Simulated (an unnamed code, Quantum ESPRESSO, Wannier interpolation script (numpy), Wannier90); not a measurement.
# Berry curvature and Hall response of MnO

Aim: the intrinsic anomalous Hall and Nernst conductivities of MnO, and how far they are converged.

Calculated with the unnamed code; PBE, plane waves, spinors with spin–orbit coupling; Wannier interpolation.

## (1) The starting structure

It takes space group Cm (No. 8, monoclinic). The conventional cell has a = 5.943 Å, b = 3.434 Å, c = 3.440 Å, α = 90.00°, β = 125.23°, γ = 90.00°. Nearest to Mn lie 4 O at 2.10 Å. Nearest to O lie 4 Mn at 2.10 Å. Farther neighbours and most contacts between anions are not listed.

The cell is taken from the Materials Project. The cell comes from a database of computed structures and need not be a phase that has been made.

## (2) Self-consistent run

Anomalous and spin Hall currents need spin–orbit coupling here, so the states are spinors from the start. The run fixes the density and the energy scale for the windows of the Wannier step. With the coupling on, the direction of the moments lowers the symmetry and decides which components may be finite. A path through the zone is solved too, as a test for the model.

Starting order: parallel moments, majority spin along (-0.58, 0.00, 0.82).

Contents of input.yaml:

```yaml
crystal:
  lattice:
    - [2.9712935166, -1.7169813801, 0.0]
    - [2.9712935166, 1.7169813801, 0.0]
    - [-1.9846287531, 0.0, 2.8103092467]
  atoms:
    - { symbol: Mn, position: [0.500199, 0.500199, 0.500665], spin: 4.5, spin_axis: [-0.57685413, 0.0, 0.81684718] }
    - { symbol: O, position: [0.7498025, 0.7498025, 0.249336] }
kpoints:
  mp_grid: { grid: [8, 8, 7] }
  band_path:
    path:
      - [0.0, 0.0, 0.0]
      - [-0.375111844, 0.375111844, 0.0]
      - [-0.624888156, -0.375111844, 0.0]
      - [-0.5, -0.5, 0.0]
      - [0.0, 0.0, 0.0]
      - [-0.5, -0.5, 0.5]
    npoints: 15
scf:
  occupations: { method: fermi_dirac, width: 0.05 }
  n_extra_bands: 9
  max_iter: 120
hamiltonian:
  xc: pbe
  pseudopotentials: { kind: nc_fr }
magnetization:
  noncollinear: true
  spin_orbit: true
basis:
  ecutwfc: 1040.0
output:
  write_bands: true
  eigenvalues: true
checkpoint:
  write: ck
```

Launch:

```
dft run input.yaml --threads 2 --pin off --max-ram 6144MiB --backend cpu --events-out ev --progress --plain --runs-dir out
```

Numbers of over 12 decimals in the logs are rounded to 6 here.

What it wrote:

```text
Warning: basis.ecutwfc = 1040 eV is below the records' recommended 1306.14654 eV, and the density's cutoff is lower with it unless basis.ecutrho_ratio is high enough to keep the records' density cutoff: compare with a run at a higher cutoff
scf.n_extra_bands = 9 over 21 filled bands (N_el = 21.0): the run solves 30 bands
Engine: dft, aarch64-unknown-linux-gnu
Pseudopotentials: kind: nc_fr
Pseudopotential: Mn, nc_fr, valence charge 15, recommended cutoff 1306.14654 eV (normal), Mn.nc_fr.paw (PseudoDojo's, or run here from an input of PseudoDojo's: the run reads no file of this project's for it)
Pseudopotential: O, nc_fr, valence charge 6, recommended cutoff 1142.878222 eV (normal), O.nc_fr.paw (PseudoDojo's, or run here from an input of PseudoDojo's: the run reads no file of this project's for it)
Functional definition: PBE
  parameter kappa = 0.804
  parameter beta = 0.066725
  exchange = pbe_x(kappa = kappa, mu = beta*pi^2/3)
  correlation = pbe_c(beta = beta)
Crystal: 2 atoms, lattice volume = 28.674 Å³
Basis set: ecut = 1040 eV, 2125 PW (Γ)
Bands: 30, of which v1, the nominal top of the filled ones, is band 21 counted from 1 (20 counted from 0)
Symmetry: 1 space group operations + 1 with time reversal
Magnetic group: BNS 8.34 (UNI 41), of the structure as read, at distance tolerance 3.1e-5 Å
k-points: 228 of 448 (time reversal used)
Projection manifold: j_resolved (fully-relativistic pseudo-atomic orbitals)
Non-local potential: Mn, projectors of the file, l = 0: 2, l = 1: 4, l = 2: 4
Non-local potential: O, projectors of the file, l = 0: 2, l = 1: 4, l = 2: 2
Initial density: superposition of atomic densities (chi_scale 0.1, normalization cell, long waves kept (reshape's long-wave potential 0.00 eV rms))
Starting moments: Σ|m| = 4.5 μB on 1 of 2 sites
Initial wavefunctions: pseudopotential atomic-orbital guess
Functional: x = pbe(κ = 0.804, μ = 0.219515), c = pbe(β = 0.066725)
SCF iter   1: F=—  HF=-3415.665043 eV  |F-HF|=—  |Δ(HF+E_count)|=         —  Δρ=2.42e-1  dr2=1.52e1  dr2_m=1.81e0  ethr=3.10e-3  |M|=4.09e0 ∫|m|=4.09e0 μB  |m|>n=0.0e0 m-floor=0.0e0 τ_xc=1.1e-13 mc-row=0.0e0  β_m=0.30  ⟨swp⟩=8.7  Hψ=41460  notcnv=0  defer=43
preconditioner: auto → Kerker (q_TF=auto, 2.590 Å⁻¹)  [metal: Δε(μ)=0.002 eV  Ē_g=9.089 eV  σ=0.050 eV  W_gap=0.01  n_scr=14 (ndim 8)  ℏωp=25.0 eV  f_vac=0.000  D(μ)=3.04/eV (n_scr^D=50)]
spin=Noncollinear: Kerker preconditioning applied to the charge; magnetization (m_x, m_y, m_z) channels mix plain (no charge-response kernel on spin).
SCF iter   2: F=—  HF=-3413.721465 eV  |F-HF|=—  |Δ(HF+E_count)|=    1.94e0  Δρ=1.04e-1  dr2=9.83e-1  dr2_m=1.06e0  ethr=3.10e-3  |M|=4.99e0 ∫|m|=4.99e0 μB  |m|>n=0.0e0 m-floor=0.0e0 τ_xc=4.3e-3 mc-row=0.0e0  β_m=1.00  ⟨swp⟩=3.0  Hψ=16432  notcnv=0  defer=336
preconditioner: auto → none  [insulator: Δε(μ)=0.195 eV  Ē_g=9.662 eV  σ=0.050 eV  W_gap=0.64  n_scr=14 (ndim 8)  ℏωp=25.0 eV  f_vac=0.000  D(μ)=0.14/eV (n_scr^D=0)  ε∞_Penn≈7.7]
SCF iter   3: F=—  HF=-3413.767201 eV  |F-HF|=—  |Δ(HF+E_count)|=   4.57e-2  Δρ=2.61e-2  dr2=1.64e-1  dr2_m=1.75e-2  ethr=3.10e-3  |M|=5.00e0 ∫|m|=5.00e0 μB  |m|>n=0.0e0 m-floor=0.0e0 τ_xc=7.3e-3 mc-row=0.0e0  β_m=1.00  ⟨swp⟩=2.1  Hψ=13009  notcnv=0  defer=447
SCF iter   4: F=—  HF=-3413.744686 eV  |F-HF|=—  |Δ(HF+E_count)|=   2.25e-2  Δρ=1.56e-2  dr2=2.84e-2  dr2_m=3.22e-3  ethr=7.81e-4  |M|=5.00e0 ∫|m|=5.00e0 μB  |m|>n=0.0e0 m-floor=0.0e0 τ_xc=8.1e-3 mc-row=0.0e0  β_m=0.30  ⟨swp⟩=2.7  Hψ=11843  notcnv=0  defer=447
Mixer restart at iter 4: flushing history
spin-set hold released at iteration 4 (site moments contracting): the magnetisation degrees of freedom join the quasi-Newton model from the next iteration; the mixer history was flushed
SCF iter   5: F=—  HF=-3413.742650 eV  |F-HF|=—  |Δ(HF+E_count)|=   2.04e-3  Δρ=9.79e-3  dr2=1.10e-2  dr2_m=1.86e-3  ethr=1.35e-4  |M|=5.00e0 ∫|m|=5.00e0 μB  |m|>n=0.0e0 m-floor=0.0e0 τ_xc=8.6e-3 mc-row=0.0e0  β_m=0.48  ⟨swp⟩=2.0  Hψ=9924  notcnv=0  defer=477
SCF iter   6: F=—  HF=-3413.744815 eV  |F-HF|=—  |Δ(HF+E_count)|=   2.16e-3  Δρ=5.35e-3  dr2=6.50e-3  dr2_m=1.33e-4  ethr=5.25e-5  |M|=5.00e0 ∫|m|=5.00e0 μB  |m|>n=0.0e0 m-floor=0.0e0 τ_xc=9.6e-3 mc-row=0.0e0  β_m=0.42  ⟨swp⟩=2.1  Hψ=12702  notcnv=0  defer=532
SCF iter   7: F=—  HF=-3413.744011 eV  |F-HF|=—  |Δ(HF+E_count)|=   8.04e-4  Δρ=8.59e-4  dr2=5.50e-5  dr2_m=7.29e-5  ethr=3.10e-5  |M|=5.00e0 ∫|m|=5.00e0 μB  |m|>n=0.0e0 m-floor=0.0e0 τ_xc=1.0e-2 mc-row=0.0e0  β_m=0.51  ⟨swp⟩=2.1  Hψ=9632  notcnv=0  defer=532
SCF iter   8: F=—  HF=-3413.744011 eV  |F-HF|=—  |Δ(HF+E_count)|=   6.99e-8  Δρ=4.38e-4  dr2=6.56e-6  dr2_m=1.90e-5  ethr=2.62e-7  |M|=5.00e0 ∫|m|=5.00e0 μB  |m|>n=0.0e0 m-floor=0.0e0 τ_xc=1.1e-2 mc-row=0.0e0  β_m=0.68  ⟨swp⟩=2.0  Hψ=10650  notcnv=0  defer=532
SCF iter   9: F=—  HF=-3413.744040 eV  |F-HF|=—  |Δ(HF+E_count)|=   2.90e-5  Δρ=9.40e-5  dr2=3.57e-7  dr2_m=8.85e-7  ethr=3.12e-8  |M|=5.00e0 ∫|m|=5.00e0 μB  |m|>n=0.0e0 m-floor=0.0e0 τ_xc=1.1e-2 mc-row=0.0e0  β_m=0.84  ⟨swp⟩=2.6  Hψ=11515  notcnv=0  defer=532
SCF iter  10: F=-3413.744041 eV  HF=-3413.744041 eV  |F-HF|=3.50e-8  |Δ(HF+E_count)|=   5.85e-7  Δρ=2.69e-5  dr2=6.87e-8  dr2_m=1.40e-8  ethr=4.76e-10  |M|=5.00e0 ∫|m|=5.00e0 μB  |m|>n=0.0e0 m-floor=0.0e0 τ_xc=1.1e-2 mc-row=0.0e0  ⟨swp⟩=9.7  Hψ=30247  notcnv=0
SCF 1 converged in 10 iterations: F = -3413.744041 eV  dr2 = 6.87e-8
NSCF: frozen V_eff on 76 k-points
SCF converged after 10 iterations
Magnetization: |M| = 4.9971 μB,  M = (-2.8826, +0.0000, +4.0819) μB
Absolute magnetization: 4.9972 μB (∫|m|)
  site 0: m = (-2.3268, +0.0000, +3.2948) μB, |m| = 4.0336 μB  (R = 0.87 Å)
  site 1: m = (-0.1204, +0.0000, +0.1704) μB, |m| = 0.2086 μB  (R = 0.87 Å)
Free energy (F): -3413.744041 eV
Harris-Foulkes:  -3413.744041 eV  (|F-HF|=3.50e-8)
Internal energy: -3413.742331 eV  (E = F + TS)
E sigma→0 (E₀):  -3413.743186 eV
Entropy (-TS):   -0.001710 eV (-0.855 meV/atom)
Fermi energy:    9.343236 eV
--- Per-component energies (eV) ---
  E_band       = -327.609981
  E_kinetic    = 1625.441376
  E_local      = -3220.569376  (includes V_loc(G=0)·N_el)
  E_nonlocal   = -272.599310
  E_hartree    = 1054.719200
  E_xc         = -613.578693
  E_vxc        = -569.327533  (∫ρ·V_xc dr)
  E_ewald      = -1987.155528
  E_smearing   = -0.001710  (= −TS)
  E_closure    = -0.000000  (closes the sum)
  Σ components = -3413.744041   (vs F -3413.744041, Δ=0.00e0)
--- Band table (eV; the first three rows and the last of 228) ---
  k-point 0: bands = [... 17 lower, 6.6036, 8.0271, 9.3200, 9.3299, 9.3405, 9.3702, 11.1730, 11.1759, ... 5 higher]
  k-point 1: bands = [... 17 lower, 6.5826, 8.3036, 9.2079, 9.2269, 9.4514, 10.1575, 11.1087, 11.1189, ... 5 higher]
  k-point 2: bands = [... 17 lower, 6.6112, 7.7111, 8.9063, 8.9319, 10.8797, 11.0943, 11.1092, 11.2719, ... 5 higher]
  k-point 227: bands = [... 17 lower, 6.6985, 7.0426, 7.8914, 8.4080, 10.4774, 10.9856, 11.4187, 12.0425, ... 5 higher]
```

It took 78 s on 2 threads of Arm Neoverse V2, shared host; peak memory 1.1 GiB.

In the SCF lines HF is the Harris–Foulkes energy and dr2 the Hartree energy of the density residual, in eV; the loop may stop once dr2 is under the threshold and the program's other checks hold. Hψ counts applications of the Hamiltonian.

Read from the output:

```
Fermi energy  : 9.343 eV
magnetization : 4.997 μB
```

Spin moment about the atom, smooth weight 0.5 Å wide by atom:

```csv
atom,x (μB),y (μB),z (μB),size
Mn1,-2.42,0.00,3.43,4.20
O2,-0.41,0.00,0.57,0.70
```

The run ends ferromagnetic, in the typed pattern.

The cutoff lies under the one recommended for these potentials, to save time; total energies need not be converged at it.

## (3) The Wannier set

Hall sums need up to millions of k-points, far too many to solve directly. Wannier functions carry the Hamiltonian from a coarse mesh to any point. States in the frozen window are kept exactly on the mesh, and the wide outer window gives the s and p orbitals states to project on.

Trial orbitals: Mn 4s, Mn 3d, O 2s and O 2p (20 spinor functions). The windows are counted from the Fermi energy of the run before: outer to 12.5 eV above it, frozen to 2.8 eV.

input.yaml, the sections that differ from step 2:

```yaml
kpoints:
  mp_grid: { grid: [8, 8, 7] }
checkpoint:
  read: ck
  post_process_only: true
output:
  wannier:
    kmesh: [5, 5, 5]
    projections:
      - { species: Mn, l: s, shell: 4 }
      - { species: Mn, l: d, shell: 3 }
      - { species: O, l: s, shell: 2 }
      - { species: O, l: p, shell: 2 }
    seedname: w
    disentanglement: { window: [-9.98, 21.84], frozen_window: [-9.98, 12.12] }
# crystal, scf, hamiltonian, magnetization, basis: as in step 2
```

What it wrote:

```text
[...]
Crystal: 2 atoms, lattice volume = 28.674 Å³
Basis set: ecut = 1040 eV, 2125 PW (Γ)
Bands: 30, of which v1, the nominal top of the filled ones, is band 21 counted from 1 (20 counted from 0)
Symmetry: 1 space group operations + 1 with time reversal
[...]
k-points: 228 of 448 (time reversal used)
Projection manifold: j_resolved (fully-relativistic pseudo-atomic orbitals)
[...]
Stability of the state it starts from, as read at its close in the noncollinear treatment: not read negative (Ritz values of 1 − χ₀K, real part plus size of imaginary part, from 0.67 to 1.1, by its mixing steps under the symmetry group of the SCF that read it)
Starting moments: Σ|m| = 4.5 μB on 1 of 2 sites; this step starts from the density that it was given
[...]
NSCF: frozen V_eff on 228 k-points
SCF 1: post-processed at a frozen density
[...]
WARN: eigensolver did not converge in 17 slots of this pass, the one above among them; of largest residual over every band (k=20): 2 band(s) unlocked (lowest unlocked band 28, counted from 0; max residual 1.25e-1 eV among the unlocked bands, 1.25e-1 eV over every band); of lowest unlocked band (k=0): band 28
the Wannier pass solved 66 of the 125 points of its mesh, and has the states at the others by symmetry: states obtained by the crystal's operations at points that were solved too leave a residual of 8.01e-13 eV (read by the count's bands and the next), within 3.33e-5 eV
[...]
post-processed at a frozen density (a non-self-consistent diagonalisation pass)
Frozen density: held to its close (this run's Kohn–Sham map moves it by 0.996 times the closing residual that it is held to, a close tighter than 2.5e-8 e/Å³ being held as that figure; up to 4 times is held)
Magnetization: |M| = 4.9971 μB,  M = (-2.8826, +0.0000, +4.0819) μB
Absolute magnetization: 4.9972 μB (∫|m|)
  site 0: m = (-2.3268, +0.0000, +3.2948) μB, |m| = 4.0336 μB  (R = 0.87 Å)
  site 1: m = (-0.1204, -0.0000, +0.1704) μB, |m| = 0.2086 μB  (R = 0.87 Å)
Free energy (F): -3413.744041 eV
[...]
Internal energy: -3413.742331 eV  (E = F + TS)
E sigma→0 (E₀):  -3413.743186 eV
Entropy (-TS):   -0.001710 eV (-0.855 meV/atom)
Fermi energy:    9.343236 eV
[...]
--- Band table (eV; the first three rows and the last of 228) ---
  k-point 0: bands = [... 17 lower, 6.6036, 8.0271, 9.3200, 9.3299, 9.3405, 9.3702, 11.1730, 11.1759, ... 5 higher]
  k-point 1: bands = [... 17 lower, 6.5826, 8.3036, 9.2079, 9.2269, 9.4514, 10.1575, 11.1087, 11.1189, ... 5 higher]
  k-point 2: bands = [... 17 lower, 6.6112, 7.7111, 8.9063, 8.9319, 10.8797, 11.0943, 11.1092, 11.2719, ... 5 higher]
  k-point 227: bands = [... 17 lower, 6.6985, 7.0426, 7.8914, 8.4080, 10.4774, 10.9856, 11.4187, 12.0425, ... 5 higher]
```

Wall time 93 s (2 threads); peak memory 0.79 GiB; 3.1 min of CPU time.

The run warns that some states missed the solver's threshold; the test on the path below shows whether that reached the model.

The run wrote the overlaps, projections and energies for the next step.

[end of part 1 of 2]

[Logs and program files are shortened in this print: banners, set-up blocks, solver, clock and traceback lines can be left out without a mark of their own.]

[Logs are printed without paths, hosts, clocks, repeated set-up lines and the standing remarks that a program may print on its own settings, such as how far it seeks lower states.]

[Hosts, paths, dates, database ids (printed as entryN), source tags and the programs' standing remarks are cut or masked in the printed files.]

[Where a cell is said to come from a database of computed structures, the database is the Materials Project.]

[Lattice constants of own cells that a recipe calls measured were typed without a cited source.]

[This study's Quantum ESPRESSO runs used version 7.5.]
